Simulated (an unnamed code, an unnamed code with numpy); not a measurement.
## ZrO2: Seebeck coefficient, 300 K against p-type doping, fitted and tested on a withheld row

System: ZrO2, 2 Zr and 4 O in the cell, space group P4_2/mnm. Cell as run: a = 4.851, b = 4.851, c = 3.240 Å, angles 90.0, 90.0, 90.0°, 6 atoms. From the study “ZrO2: band edges, effective masses and transport”.

Method: DFT PBEsol, scalar-relativistic, plane waves, PAW; PAW set soft_1 (unnamed code). Settings shared by all rows: cutoff 600 eV. A second conduction valley lies only 0.018 eV higher, about kT at 300 K or less and within the error of the functional, so it shares the electrons and the place of the minimum is not settled. At 300 K and 1e18 cm⁻³ the electrons give a Lorenz number of 2.41e-8 V²/K², against 1.86e-8 for one parabolic band: non-parabolic or further bands raise it, and so does an edge that the interpolation resolves poorly, so the value is rough. Semilocal functionals usually give gaps that are too small, and light masses that are too light along with them. Spin–orbit coupling is left out, which can shift and split bands of the heavier elements.

Boltzmann transport in rigid bands with a constant relaxation time, without phonon drag. Mean of the diagonal.

The table, with one value held back:

```tsv
p-type doping (cm⁻³)	Seebeck coefficient, 300 K (μV/K)
1.000e17	?
1.000e18	578.0
3.000e18	483.6
1.000e19	380.7
3.000e19	288.3
1.000e20	192.4
3.000e20	117.0
1.000e21	55.9
```

**Question.** What Seebeck coefficient, 300 K should the row at p-type doping = 1.000e17 cm⁻³ hold? Fit a suitable law to the other rows.

**Law.** For a non-degenerate semiconductor the Seebeck coefficient moves by (k/e) ln 10 = 198 μV/K for each decade of carriers, a straight line in log10 n. Only rows with |S| over 200 μV/K (a picked bound, near the onset of degeneracy) and past any maximum of |S| are used. In symbols, S = c0 + c1 log10 n, with Seebeck coefficient, 300 K in μV/K.

**Fit.** Least squares on 4 rows: the means are 18.7385 for log10 n and 432.65 for the value; the sums about the means are Sxx = 1.22753 and Sxy = -240.852. So c1 = Sxy/Sxx = -196.209 and c0 = 432.65 − c1 × 18.7385 = 4109.31.

```tsv
p-type doping (cm⁻³)	log10 n	computed	fit	computed − fit
1.000e18	18	578.0	577.55	0.45
3.000e18	18.477	483.6	483.96	-0.36
1.000e19	19	380.7	381.34	-0.64
3.000e19	19.477	288.3	287.75	0.55
```

The slope is -196 μV/K a decade, 99 % of the non-degenerate 198.

**Prediction.** At p-type doping = 1.000e17 cm⁻³, log10 n = 17, so the law predicts 773.76 μV/K. The computed value is 776.4 μV/K, 2.64 above the prediction (0.3 % of it). The row lies beyond the fitted rows, so this is an extrapolation. The miss is 5.2 times the rms residual of the fit, 0.51.

Wall times in the study that this comes from, which may hold more runs than are used here (unnamed code, PBEsol, ZrO2, 6 atoms, k-mesh 4×4×6, cutoff 600 eV), all on 4 threads of Arm Neoverse V1, shared host:

| run | dense mesh | runs | wall time |
| --- | --- | --- | --- |
| SCF | – | 1 | 2.6 s |
| cell relaxation | – | 2 | 5.8 to 8.2 s each |
| SCF, dense-mesh levels and bands, from a saved state | 10×10×16 | 1 | 9.8 s |
| SCF and states at listed k-points, from a saved state | – | 1 | 12 s |

Each time is that of one step. Some steps read the files of earlier runs, which need not all be listed here.

[Launcher and loader lines and one remark on files are left out of these logs.]

[Logs are printed without paths, hosts, clocks, repeated set-up lines and the standing remarks that a program may print on its own settings, such as how far it seeks lower states.]

[Hosts, paths, dates, database ids (printed as entryN), source tags and the programs' standing remarks are cut or masked in the printed files.]
